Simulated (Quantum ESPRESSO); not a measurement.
# ZrN (Fm-3m): phonons by level of theory, part 2 of 3

Wanted: the same phonon run on ZrN (Fm-3m) at several levels.

Quantum ESPRESSO 7.5; DFT LDA, scalar-relativistic, plane waves, PseudoDojo norm-conserving pseudopotentials.

So far. Step 5 (Linear response at Γ): The acoustic modes at Γ come out as far as 1.0 cm⁻¹ from zero, where they should vanish, a small numerical error.

**6. Zone-centre analysis**

A rigid shift of the crystal must cost nothing, but grids and finite bases break this; the acoustic sum rule is imposed before the matrix is diagonalised again.

File dynmat.in:

```
 &input
    fildyn='g.dyn',
    asr='simple',
    fileig='dynmat.eig',
 /
```

Run with:

```console
dynmat.x -in dynmat.in > dynmat.out
```

Output:

```text
[banner, memory and clock lines left out]
Program DYNMAT v.7.5

     Reading Dynamical Matrix from file g.dyn
     ...Force constants read
     ...epsilon and Z* not read (not found on file)
     A direction for q was not specified:TO-LO splitting will be absent

     Polarizability (A^3 units)
     multiply by 1.000000 for Clausius-Mossotti correction
         0.000000    0.000000    0.000000
         0.000000    0.000000    0.000000
         0.000000    0.000000    0.000000

     IR activities are in (D/A)^2/amu units

# mode   [cm-1]    [THz]      IR
    1      0.00    0.0000    0.0000
    2      0.00    0.0000    0.0000
    3      0.00    0.0000    0.0000
    4    513.88   15.4058    0.0000
    5    513.88   15.4058    0.0000
    6    513.88   15.4058    0.0000
```

It took 0.91 s on 1 thread of Intel Xeon at 2.50GHz (Skylake/Cascade Lake), shared host.

Unit eigenvectors of the mass-weighted matrix after the sum rule; no LO-TO term. Modes at Γ, with each element's share of the kinetic energy:

```csv
mode,frequency (cm⁻¹),symmetry,Zr %,N %
1,0.0,acoustic,87,13
2,0.0,acoustic,87,13
3,0.0,acoustic,87,13
4,513.9,T1u,13,87
5,513.9,T1u,13,87
6,513.9,T1u,13,87
```

Displacements in mode 4 (513.9 cm⁻¹), the largest set to 1:
```
Zr1  0.00  0.00 -0.15
N2   0.00  0.00  1.00
```

The rule moves no optical mode by more than 0.1 cm⁻¹.

**7. Relaxing the cell and atoms, PBE, PseudoDojo NC**

Each level has its own equilibrium cell, and frequencies belong to that cell.

The potential files change with the level, under the same file names as before.

This step: DFT PBE, scalar-relativistic, plane waves, PseudoDojo norm-conserving pseudopotentials (Quantum ESPRESSO 7.5).

File relax.in:

```
 &control
    calculation='vc-relax',
    prefix='x',
    outdir='./tmp',
    pseudo_dir='./pseudo',
    tprnfor=.true.,
    tstress=.true.,
    forc_conv_thr=2.0d-05,
    etot_conv_thr=1.0d-07,
    nstep=40,
 /
 &system
    ibrav=0,
    nat=2,
    ntyp=2,
    ecutwfc=101,
    occupations='smearing',
    smearing='mv',
    degauss=0.02,
 /
 &electrons
    conv_thr=1.0d-11,
    mixing_beta=0.7,
    electron_maxstep=100,
 /
 &ions
 /
 &cell
    press_conv_thr=0.2,
 /
ATOMIC_SPECIES
 Zr     91.2240  Zr.upf
 N      14.0070  N.upf
CELL_PARAMETERS angstrom
     0.000000000    2.263249783    2.263249783
     2.263249783    0.000000000    2.263249783
     2.263249783    2.263249783    0.000000000
ATOMIC_POSITIONS crystal
 Zr     0.500000000   0.500000000   0.500000000
 N      0.000000000   0.000000000   0.000000000
K_POINTS automatic
 14 14 14 0 0 0
```

Run with:

```console
OMP_NUM_THREADS=1 mpirun -n 4 pw.x -nk 4 -in relax.in > relax.out
```

Output:

```text
[banners, grids, parts of the stress and lines that vanish by symmetry left out]
[banner, memory and clock lines left out]
Program PWSCF v.7.5

[...]
kinetic-energy cutoff     =     101.0000  Ry
     charge density cutoff     =     404.0000  Ry
     scf convergence threshold =      1.0E-11
[...]
energy convergence thresh.=      1.0E-07
     force convergence thresh. =      2.0E-05
     press convergence thresh. =      2.0E-01
     Exchange-correlation= PBE
                           (   1   4   3   4   0   0   0)
[...]
48 Sym. Ops., with inversion, found
[...]
number of k points=   104  Marzari-Vanderbilt smearing, width (Ry)=  0.0200
[...]
End of self-consistent calculation
[...]
the Fermi energy is    18.5583 ev
!    total energy              =    -122.24361717 Ry
[...]
(   1   4   3   4   0   0   0)
[...]
48 Sym. Ops., with inversion, found
[...]
number of k points=   104  Marzari-Vanderbilt smearing, width (Ry)=  0.0200
[...]
c_bands:  1 eigenvalues not converged
     c_bands:  1 eigenvalues not converged
     c_bands:  1 eigenvalues not converged
     c_bands:  1 eigenvalues not converged
     c_bands:  1 eigenvalues not converged
[...]
End of self-consistent calculation
[...]
the Fermi energy is    17.6816 ev
!    total energy              =    -122.24663119 Ry
[...]
convergence has been achieved in  16 iterations
[...]
atom    1 type  1   force =    -0.00000000    0.00000000    0.00000000
     atom    2 type  2   force =     0.00000000   -0.00000000    0.00000000
     Total force =     0.000000     Total SCF correction =     0.000000
[...]
total   stress  (Ry/bohr**3)                   (kbar)     P=       -0.03
[...]
XML data file, charge density, pseudopotentials, collected wavefunctions
```

Elapsed: 3.8 min, on 4 MPI ranks; 14 min of CPU time.

The steps of the relaxation:

| step | energy less that of the first step (eV) | largest force (eV/Å) | pressure (GPa) | volume (Å³) |
| --- | --- | --- | --- | --- |
| 1 | 0.0000 | 0.0000 | 12.57 | 23.19 |
| 2 | -0.0351 | 0.0000 | -4.22 | 24.70 |
| 3 | -0.0409 | 0.0000 | -0.32 | 24.30 |
| 4 | -0.0409 | 0.0000 | 0.01 | 24.27 |
| 5 | -0.0409 | 0.0000 | 0.00 | 24.27 |
| 6 | -0.0410 | 0.0000 | 0.00 | 24.27 |

```csv
"conventional cell, symmetrised",before,after,change
a (Å),4.526,4.596,+1.5 %
b (Å),4.526,4.596,+1.5 %
c (Å),4.526,4.596,+1.5 %
volume (Å³/atom),11.59,12.14,+4.7 %
```

The relaxed structure:

```
CELL_PARAMETERS angstrom
0.00000 2.29806 2.29806
2.29806 0.00000 2.29806
2.29806 2.29806 0.00000
ATOMIC_POSITIONS crystal
Zr 0.50000 0.50000 0.50000
N 0.00000 0.00000 0.00000
```

This step gave:

```yaml
volume_per_atom: 12.14 Å³
pressure: -0.003000 GPa
```

The volume changes by +4.7 % from the cell with which this run began.

**8. Self-consistent run for the response, PBE, PseudoDojo NC**

File scf.in:

```
 &control
    calculation='scf',
    prefix='x',
    outdir='./tmp',
    pseudo_dir='./pseudo',
    tprnfor=.true.,
    tstress=.true.,
 /
 &system
    ibrav=0,
    nat=2,
    ntyp=2,
    ecutwfc=84.0,
    occupations='smearing',
    smearing='mv',
    degauss=0.02,
 /
 &electrons
    conv_thr=1.0d-12,
    mixing_beta=0.7,
    electron_maxstep=100,
 /
ATOMIC_SPECIES
 Zr     91.2240  Zr.upf
 N      14.0070  N.upf
CELL_PARAMETERS angstrom
     0.000000000    2.298064286    2.298064286
     2.298064286    0.000000000    2.298064286
     2.298064286    2.298064286    0.000000000
ATOMIC_POSITIONS crystal
 Zr     0.500000000   0.500000000   0.500000000
 N      0.000000000   0.000000000   0.000000000
K_POINTS automatic
 14 14 14 0 0 0
```

Run with:

```console
OMP_NUM_THREADS=1 mpirun -n 4 pw.x -nk 4 -in scf.in > scf.out
```

Output:

```text
[banners, grids, parts of the stress and lines that vanish by symmetry left out]
[banner, memory and clock lines left out]
Program PWSCF v.7.5

[...]
kinetic-energy cutoff     =      84.0000  Ry
     charge density cutoff     =     336.0000  Ry
     scf convergence threshold =      1.0E-12
[...]
Exchange-correlation= PBE
                           (   1   4   3   4   0   0   0)
[...]
48 Sym. Ops., with inversion, found
[...]
number of k points=   104  Marzari-Vanderbilt smearing, width (Ry)=  0.0200
[...]
End of self-consistent calculation
[...]
the Fermi energy is    17.6816 ev
!    total energy              =    -122.24660343 Ry
[...]
convergence has been achieved in  16 iterations
[...]
atom    1 type  1   force =    -0.00000000   -0.00000000    0.00000000
     atom    2 type  2   force =     0.00000000    0.00000000   -0.00000000
     Total force =     0.000000     Total SCF correction =     0.000000
[...]
total   stress  (Ry/bohr**3)                   (kbar)     P=       -0.03
[...]
XML data file, charge density, pseudopotentials, collected wavefunctions
```

It took 38 s on 4 MPI ranks; 2.4 min of CPU time.

**9. Linear response at Γ, PBE, PseudoDojo NC**

It starts from a fresh copy of the ground state of step 8.

File ph.in:

```
phonons
 &inputph
    prefix='x',
    outdir='./tmp',
    fildyn='g.dyn',
    tr2_ph=1.0d-18,
    alpha_mix(1)=0.4,
    nmix_ph=8,
 /
0.000000000000 0.000000000000 0.000000000000
```

Run with:

```console
OMP_NUM_THREADS=1 mpirun -n 4 ph.x -nk 4 -in ph.in > ph.out
```

Output:

```text
[banners, grids, parts of the stress and lines that vanish by symmetry left out]
[banner, memory and clock lines left out]
Program PHONON v.7.5

[...]
Exchange-correlation= PBE
                           (   1   4   3   4   0   0   0)
[...]
kinetic-energy cut-off    =      84.0000  Ry
     charge density cut-off    =     336.0000  Ry
     convergence threshold     =      1.0E-18
[...]
Exchange-correlation= PBE
                           (   1   4   3   4   0   0   0)
[...]
q = (   0.0000000   0.0000000   0.0000000 )
     49 Sym.Ops. (with q -> -q+G )
     G cutoff =  321.0197  (  16889 G-vectors)     FFT grid: ( 36, 36, 36)
     number of k points=   104  Marzari-Vanderbilt smearing, width (Ry)=  0.0200
[...]
Mode symmetry, O_h (m-3m)  point group:
[...]
Representation #   1 modes #   1   2   3
[...]
End of self-consistent calculation
     Convergence has been achieved
     Representation #   2 modes #   4   5   6
[...]
End of self-consistent calculation
     Convergence has been achieved
[...]
q = (    0.000000000   0.000000000   0.000000000 )
[...]
freq (    1) =       0.032673 [THz] =       1.089862 [cm-1]
     freq (    2) =       0.032673 [THz] =       1.089862 [cm-1]
     freq (    3) =       0.032673 [THz] =       1.089862 [cm-1]
     freq (    4) =      14.303723 [THz] =     477.120828 [cm-1]
     freq (    5) =      14.303723 [THz] =     477.120828 [cm-1]
     freq (    6) =      14.303723 [THz] =     477.120828 [cm-1]
[...]
Mode symmetry, O_h (m-3m)  point group:
     freq (   1-   3) =          1.1  [cm-1]   --> T_1u G_15  G_4- I
     freq (   4-   6) =        477.1  [cm-1]   --> T_1u G_15  G_4- I
```

Run time: 5.4 min. Hardware: 4 MPI ranks.

Numbers from this step:

| Property | Result |
| --- | --- |
| largest acoustic frequency at the zone centre before the sum rule | 1.09 cm⁻¹ |
| highest optical zone-centre mode (no LO-TO term) | 477.1 cm⁻¹ |
| lowest optical zone-centre mode | 477.1 cm⁻¹ |

The acoustic modes at Γ come out as far as 1.1 cm⁻¹ from zero, where they should vanish, a small numerical error.

**10. Modes with the sum rule, PBE, PseudoDojo NC**

dynmat.in is that of step 6.

Run with:

```console
dynmat.x -in dynmat.in > dynmat.out
```

Output:

```text
[banner, memory and clock lines left out]
Program DYNMAT v.7.5

     Reading Dynamical Matrix from file g.dyn
     ...Force constants read
     ...epsilon and Z* not read (not found on file)
     A direction for q was not specified:TO-LO splitting will be absent

     Polarizability (A^3 units)
     multiply by 1.000000 for Clausius-Mossotti correction
         0.000000    0.000000    0.000000
         0.000000    0.000000    0.000000
         0.000000    0.000000    0.000000

     IR activities are in (D/A)^2/amu units

# mode   [cm-1]    [THz]      IR
    1     -0.00   -0.0000    0.0000
    2     -0.00   -0.0000    0.0000
    3      0.00    0.0000    0.0000
    4    477.12   14.3036    0.0000
    5    477.12   14.3036    0.0000
    6    477.12   14.3036    0.0000
```

The job ended after 0.89 s (1 thread).

Unit eigenvectors of the mass-weighted matrix after the sum rule; no LO-TO term. Modes at Γ, with each element's share of the kinetic energy:

| mode | frequency (cm⁻¹) | symmetry | Zr % | N % |
| --- | --- | --- | --- | --- |
| 1 | 0.0 | acoustic | 87 | 13 |
| 2 | 0.0 | acoustic | 87 | 13 |
| 3 | 0.0 | acoustic | 87 | 13 |
| 4 | 477.1 | T1u | 13 | 87 |
| 5 | 477.1 | T1u | 13 | 87 |
| 6 | 477.1 | T1u | 13 | 87 |

With PBE and PseudoDojo NC the highest optical mode lies at 477 cm⁻¹, -7.2 % from the first level, in a cell 4.7 % larger.

**11. Check by a frozen phonon, PBE, PseudoDojo NC**

The atoms are moved along one mode, by 0.015 Å at most in any Cartesian component, and the restoring forces give its frequency without the response code: a check of the response kernel of this functional.

frozen.in, as its differences from scf.in of step 8:

```diff
@@ -6,3 +6,2 @@
     tprnfor=.true.,
-    tstress=.true.,
  /
@@ -18,3 +17,3 @@
  &electrons
-    conv_thr=1.0d-12,
+    conv_thr=1.0d-11,
     mixing_beta=0.7,
@@ -30,4 +29,4 @@
 ATOMIC_POSITIONS crystal
- Zr     0.500000000   0.500000000   0.500000000
- N      0.000000000   0.000000000   0.000000000
+ Zr     0.499498956   0.500501044   0.499498956
+ N      0.003263616  -0.003263616   0.003263616
 K_POINTS automatic
```

Run with:

```console
OMP_NUM_THREADS=1 mpirun -n 4 pw.x -nk 4 -in frozen.in > frozen.out
```

Output:

```text
[banner, memory and clock lines left out]
Program PWSCF v.7.5

     Message from routine setup:
     using ibrav=0 with symmetry is DISCOURAGED, use correct ibrav instead

     G-vector sticks info

     bravais-lattice index     =            0
     lattice parameter (alat)  =       6.1415  a.u.
     unit-cell volume          =     163.7997 (a.u.)^3
     number of atoms/cell      =            2
     number of atomic types    =            2
     number of electrons       =        17.00
     number of Kohn-Sham states=           13
     kinetic-energy cutoff     =      84.0000  Ry
     charge density cutoff     =     336.0000  Ry
     scf convergence threshold =      1.0E-11
     mixing beta               =       0.7000
     number of iterations used =            8  plain     mixing
     Exchange-correlation= PBE
                           (   1   4   3   4   0   0   0)

     celldm(1)=   6.141522  celldm(2)=   0.000000  celldm(3)=   0.000000
     celldm(4)=   0.000000  celldm(5)=   0.000000  celldm(6)=   0.000000

     crystal axes: (cart. coord. in units of alat)
               a(1) = (   0.000000   0.707107   0.707107 )
               a(2) = (   0.707107   0.000000   0.707107 )
               a(3) = (   0.707107   0.707107   0.000000 )

     reciprocal axes: (cart. coord. in units 2 pi/alat)
               b(1) = ( -0.707107  0.707107  0.707107 )
               b(2) = (  0.707107 -0.707107  0.707107 )
               b(3) = (  0.707107  0.707107 -0.707107 )

     PseudoPot. # 1 for Zr read from file:
     ./pseudo/Zr.upf
     Pseudo is Norm-conserving + core correction, Zval = 12.0
     Using radial grid of 1622 points,  6 beta functions with:
                l(1) =   0
                l(2) =   0
                l(3) =   1
                l(4) =   1
                l(5) =   2
                l(6) =   2

     PseudoPot. # 2 for N  read from file:
     ./pseudo/N.upf
     Pseudo is Norm-conserving + core correction, Zval =  5.0
     Using radial grid of 1058 points,  4 beta functions with:
                l(1) =   0
                l(2) =   0
                l(3) =   1
                l(4) =   1

     atomic species   valence    mass     pseudopotential
     Zr               12.00    91.22400     Zr( 1.00)
     N                 5.00    14.00700     N ( 1.00)

      8 Sym. Ops. (no inversion) found

   Cartesian axes

     site n.     atom                  positions (alat units)
         1        Zr     tau(   1) = (   0.7071068   0.7063982   0.7071068  )
         2        N      tau(   2) = (  -0.0000000   0.0046155  -0.0000000  )

     number of k points=   244  Marzari-Vanderbilt smearing, width (Ry)=  0.0200

     Number of k-points >= 100: set verbosity='high' to print them.

     Dense  grid:    16889 G-vectors     FFT dimensions: (  36,  36,  36)

     Initial potential from superposition of free atoms

     starting charge      16.9976, renormalised to      17.0000
     Starting wfcs are   14 randomized atomic wfcs

     per-process dynamical memory:    42.2 Mb

     Self-consistent Calculation

     iteration #  1     ecut=    84.00 Ry     beta= 0.70
     Davidson diagonalization with overlap
     ethr =  1.00E-02,  avg # of iterations =  2.2

     total energy              =    -121.92955020 Ry
     estimated scf accuracy    <       0.59237177 Ry

     iteration #  2     ecut=    84.00 Ry     beta= 0.70
     Davidson diagonalization with overlap
     ethr =  3.48E-03,  avg # of iterations =  2.6

     total energy              =    -121.95875746 Ry
     estimated scf accuracy    <       1.57954849 Ry

     iteration #  3     ecut=    84.00 Ry     beta= 0.70
     Davidson diagonalization with overlap
     ethr =  3.48E-03,  avg # of iterations =  2.1

     total energy              =    -122.24530585 Ry
     estimated scf accuracy    <       0.00533856 Ry

     iteration #  4     ecut=    84.00 Ry     beta= 0.70
     Davidson diagonalization with overlap
     ethr =  3.14E-05,  avg # of iterations =  4.5

     total energy              =    -122.24507016 Ry
     estimated scf accuracy    <       0.00431248 Ry

     iteration #  5     ecut=    84.00 Ry     beta= 0.70
     Davidson diagonalization with overlap
     ethr =  2.54E-05,  avg # of iterations =  2.2

     total energy              =    -122.24644501 Ry
     estimated scf accuracy    <       0.00303629 Ry

     iteration #  6     ecut=    84.00 Ry     beta= 0.70
     Davidson diagonalization with overlap
     ethr =  1.79E-05,  avg # of iterations =  1.0

     total energy              =    -122.24639545 Ry
     estimated scf accuracy    <       0.00060080 Ry

     iteration #  7     ecut=    84.00 Ry     beta= 0.70
     Davidson diagonalization with overlap
     ethr =  3.53E-06,  avg # of iterations =  2.1

     total energy              =    -122.24648757 Ry
     estimated scf accuracy    <       0.00000699 Ry

     iteration #  8     ecut=    84.00 Ry     beta= 0.70
     Davidson diagonalization with overlap
     ethr =  4.11E-08,  avg # of iterations =  4.0

     total energy              =    -122.24649192 Ry
     estimated scf accuracy    <       0.00000362 Ry

     iteration #  9     ecut=    84.00 Ry     beta= 0.70
     Davidson diagonalization with overlap
     ethr =  2.13E-08,  avg # of iterations =  1.0

     total energy              =    -122.24649116 Ry
     estimated scf accuracy    <       0.00000176 Ry

     iteration # 10     ecut=    84.00 Ry     beta= 0.70
     Davidson diagonalization with overlap
     ethr =  1.04E-08,  avg # of iterations =  2.0

     total energy              =    -122.24649159 Ry
     estimated scf accuracy    <       0.00000008 Ry

     iteration # 11     ecut=    84.00 Ry     beta= 0.70
     Davidson diagonalization with overlap
     ethr =  4.65E-10,  avg # of iterations =  1.2

     total energy              =    -122.24649158 Ry
     estimated scf accuracy    <       0.00000004 Ry

     iteration # 12     ecut=    84.00 Ry     beta= 0.70
     Davidson diagonalization with overlap
     ethr =  2.41E-10,  avg # of iterations =  1.4

     total energy              =    -122.24649159 Ry
     estimated scf accuracy    <          2.5E-09 Ry

     iteration # 13     ecut=    84.00 Ry     beta= 0.70
     Davidson diagonalization with overlap
     ethr =  1.48E-11,  avg # of iterations =  2.5

     total energy              =    -122.24649159 Ry
     estimated scf accuracy    <          2.6E-10 Ry

     iteration # 14     ecut=    84.00 Ry     beta= 0.70
     Davidson diagonalization with overlap
     ethr =  1.54E-12,  avg # of iterations =  2.8

     total energy              =    -122.24649159 Ry
     estimated scf accuracy    <          8.0E-11 Ry

     iteration # 15     ecut=    84.00 Ry     beta= 0.70
     Davidson diagonalization with overlap
     ethr =  4.72E-13,  avg # of iterations =  1.0

     total energy              =    -122.24649159 Ry
     estimated scf accuracy    <          3.2E-11 Ry

     iteration # 16     ecut=    84.00 Ry     beta= 0.70
     Davidson diagonalization with overlap
     ethr =  1.89E-13,  avg # of iterations =  2.0

     End of self-consistent calculation

     Number of k-points >= 100: set verbosity='high' to print the bands.

     the Fermi energy is    17.6814 ev

!    total energy              =    -122.24649159 Ry
     estimated scf accuracy    <          4.2E-13 Ry
     smearing contrib. (-TS)   =      -0.00020652 Ry
     internal energy E=F+TS    =    -122.24628507 Ry

     The total energy is F=E-TS. E is the sum of the following terms:
     one-electron contribution =      -5.00028870 Ry
     hartree contribution      =      13.31285866 Ry
     xc contribution           =     -26.29274647 Ry
     ewald contribution        =    -104.26610857 Ry

     convergence has been achieved in  16 iterations

     Forces acting on atoms (cartesian axes, Ry/au):

     atom    1 type  1   force =    -0.00000000    0.00684075    0.00000000
     atom    2 type  2   force =     0.00000000   -0.00684075   -0.00000000

     Total force =     0.009674     Total SCF correction =     0.000000

     XML data file, charge density, pseudopotentials, collected wavefunctions
```

Wall time 93 s (4 MPI ranks).

Numbers from this step:

```yaml
frequency_from_the_forces: 477.1 cm⁻¹
frequency_from_linear_response: 477.1 cm⁻¹
```

The forces give 477.1 cm⁻¹ against 477.1 cm⁻¹ from linear response after the sum rule.

(Continued in part 3 of 3.)

[Host names and launcher messages were left out of these logs when they were recorded.]

[Logs are printed without paths, hosts, clocks, repeated set-up lines and the standing remarks that a program may print on its own settings, such as how far it seeks lower states.]

[Hosts, paths, dates, database ids (printed as entryN), source tags and the programs' standing remarks are cut or masked in the printed files.]
